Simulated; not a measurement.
# CdBrCl (model structure): what the settings do to the optical spectrum, part 2 of 2

Aim: to see which settings the spectrum of CdBrCl (model structure) depends on, and what each costs. The cell was made here by substitution or stacking, whether or not such a phase is known.

DFT, PBE, plane-wave PAW, default files, scalar-relativistic, independent-particle optical response without local fields.

So far. Step 4 (Uniaxial strain, x -2.0 %): The static polarisability goes from 1.27 to 1.26 Å, the least direct gap goes from 3.09 to 3.22 eV, the onset goes from 3.37 to 3.40 eV and the strongest peak stays at 7.56 eV, at about the same cost. Step 5 (Spin-orbit coupling): The static polarisability goes from 1.27 to 1.28 Å, the least direct gap goes from 3.09 to 3.04 eV, the onset goes from 3.37 to 3.33 eV and the strongest peak goes from 7.56 to 7.51 eV, at 9.8 times the base run's time.

## Step 7: Functional PBEsol (continued)

The absorbance of the free sheet, E ∥ x has structure finer than the step of the table below, so its rows give means over 0.5 eV, whole bins alone (the curve runs from 0 to 15 eV). Peaks (eV: height): base run 4.80: 7.20, 7.55: 10.9, 8.35: 9.52, 9.35: 9.28, 10.20: 10.2, 11.90: 7.14; functional PBEsol 4.75: 7.32, 7.50: 10.7, 8.35: 9.52, 9.25: 9.26, 10.15: 10.5.

The runs together, line E ∥ x. Table of absorbance of the free sheet, E ∥ x by photon energy; means over each step:

```
photon energy (eV)  base run (%)  functional PBEsol (%)
               2.5             0                      0
               3.0       0.00553                 0.0220
               3.5          1.41                   1.70
               4.0          2.65                   2.74
               4.5          4.69                   5.15
               5.0          5.50                   5.11
               5.5          3.21                   3.21
               6.0          3.87                   3.83
               6.5          2.97                   3.05
               7.0          4.83                   5.52
               7.5          9.89                   10.1
               8.0          7.39                   7.42
               8.5          7.61                   7.46
               9.0          6.28                   6.68
               9.5          7.41                   6.73
              10.0          8.93                   9.59
              10.5          8.99                   8.56
              11.0          7.50                   7.22
              11.5          6.08                   6.28
              12.0          6.70                   6.37
              12.5          5.04                   5.06
              13.0          4.87                   4.98
              13.5          5.05                   4.89
              14.0          4.36                   4.29
              14.5          4.43                   4.35
```

The static polarisability goes from 1.27 to 1.30 Å, the least direct gap goes from 3.09 to 3.02 eV, the onset goes from 3.37 to 3.31 eV and the strongest peak goes from 7.56 to 7.52 eV, at about the same cost.

## Step 8: Functional LDA

The geometry of step 3 again, with the functional changed.

This step: DFT, LDA, plane-wave PAW, default files, scalar-relativistic, independent-particle optical response without local fields.

input.yaml

```yaml
crystal:
  lattice:
    - [4.2083203209, -0.0005963289, 0.0]
    - [0.0061053958, 4.0908342527, 0.0]
    - [0.0, 0.0, 29.7041433224]
  atoms:
    - { symbol: Cd, position: [0.005468378, 0.5045095764, 0.3153114994] }
    - { symbol: Br, position: [0.5054306789, 0.5038175196, 0.3691364087] }
    - { symbol: Cl, position: [0.0052748631, 0.0044258139, 0.2660431763] }
  periodic: [true, true, false]
kpoints:
  mp_grid: { grid: [6, 7, 1] }
scf:
  occupations: { method: fixed }
hamiltonian:
  xc: lda
  pseudopotentials: { kind: paw }
output:
  optics:
    e_range: [0, 15]
    de: 0.05
    sigma: 0.15
    nscf_kmesh: { grid: [12, 12, 1] }
    bands: { spectra_wanted_up_to: 15 }
```

Total energies of two functionals don't compare.

Started as:

```
$ dft run input.yaml --threads 4 --pin off --max-ram 8192MiB --backend cpu --events-out ev --progress --plain --runs-dir out
```

It took 2 min on 4 threads of Intel Xeon Platinum 8375C at 2.90GHz (Ice Lake), shared host; peak memory 2.9 GiB; 8 min of CPU time.

Numbers from this step:

| Property | Result |
| --- | --- |
| static polarisability along x | 1.360 Å |
| onset (0.5 % absorbance, or the direct gap if higher) | 3.143 eV |
| strongest absorbance peak | 9.883 eV |
| peak absorbance | 11.05 % |
| least direct gap on the mesh | 2.856 eV |
| spectra valid up to | 20.82 eV |
| program's estimate of the k-sum error in Im epsilon | 0.92 % |
| electrons in the f-sum | 16.70 |

The absorbance of the free sheet, E ∥ x has structure finer than the step of the table below, so its rows give means over 0.5 eV, whole bins alone (the curve runs from 0 to 15 eV). Peaks (eV: height): base run 4.80: 7.20, 7.55: 10.9, 8.35: 9.52, 9.35: 9.28, 10.20: 10.2, 11.90: 7.14; functional LDA 4.60: 7.32, 7.40: 10.6, 8.15: 8.71, 9.15: 9.42, 9.90: 11.0.

The runs together, line E ∥ x. Table of absorbance of the free sheet, E ∥ x by photon energy; means over each step:

```
photon energy (eV)  base run (%)  functional LDA (%)
               2.5             0                   0
               3.0       0.00553               0.258
               3.5          1.41                2.25
               4.0          2.65                3.09
               4.5          4.69                5.95
               5.0          5.50                4.08
               5.5          3.21                3.33
               6.0          3.87                3.71
               6.5          2.97                3.39
               7.0          4.83                7.20
               7.5          9.89                9.86
               8.0          7.39                7.61
               8.5          7.61                6.46
               9.0          6.28                7.23
               9.5          7.41                6.79
              10.0          8.93                10.3
              10.5          8.99                7.88
              11.0          7.50                6.60
              11.5          6.08                6.32
              12.0          6.70                5.79
              12.5          5.04                4.85
              13.0          4.87                4.97
              13.5          5.05                4.48
              14.0          4.36                4.09
              14.5          4.43                4.20
```

The static polarisability goes from 1.27 to 1.36 Å, the least direct gap goes from 3.09 to 2.86 eV, the onset goes from 3.37 to 3.14 eV and the strongest peak, at 7.56 eV before, now lies at 9.88 eV (another peak of like height takes the lead), at about the same cost.

## Step 9: The ladder

Missteps, static runs and runs along another axis are left out of this table.

Times are for 4 threads of Intel Xeon Platinum 8375C at 2.90GHz (Ice Lake), shared host. Results by setting:

```
no.                        run  strongest absorbance peak (eV)  static polarisability along x (Å)  least direct gap on the mesh (eV)  onset (0.5 % absorbance, or the direct gap if higher) (eV)     time  memory (GiB)
  1                   spectrum                           7.561                              1.274                              3.085                                                       3.369  2.1 min           2.9
  2  uniaxial strain, x -2.0 %                           7.555                              1.264                              3.220                                                       3.401    2 min           2.9
  3        spin-orbit coupling                           7.515                              1.280                              3.045                                                       3.326   20 min           7.0
  4          functional PBEsol                           7.523                              1.301                              3.024                                                       3.307    2 min           2.9
  5             functional LDA                           9.883                              1.360                              2.856                                                       3.143    2 min           2.9
```

## Step 10: Outcome

```yaml
static_polarisability_along_x: 1.27 Å
onset_0p5_absorbance_or_the_direct_gap_if_higher: 3.37 eV
strongest_absorbance_peak: 7.56 eV
peak_absorbance: 10.9 %
```

What this shows: The static polarisability, missteps apart, moves most in “functional LDA” (+7 %) and “functional PBEsol” (+2 %). It changes by under 1 % in “uniaxial strain, x -2.0 %” and “spin-orbit coupling”. In the base run the highest peak of the absorbance is 10.9 % of normally incident light, at 7.56 eV (E ∥ x, up to 15 eV). Excitons and phonon-assisted transitions are missing, and so are local fields; PBE gaps are as a rule too small, which pulls the onset down and the polarisability up. In the base run ε includes the program's bounded estimate of what the bands above those summed add. In the base run the cell is 29.7 Å high, and the in-plane polarisability is (ε − 1) times that height over 4π; a run in another cell uses its own height.

[Logs are printed without paths, hosts, clocks, repeated set-up lines and the standing remarks that a program may print on its own settings, such as how far it seeks lower states.]

[Hosts, paths, dates, database ids (printed as entryN), source tags and the programs' standing remarks are cut or masked in the printed files.]
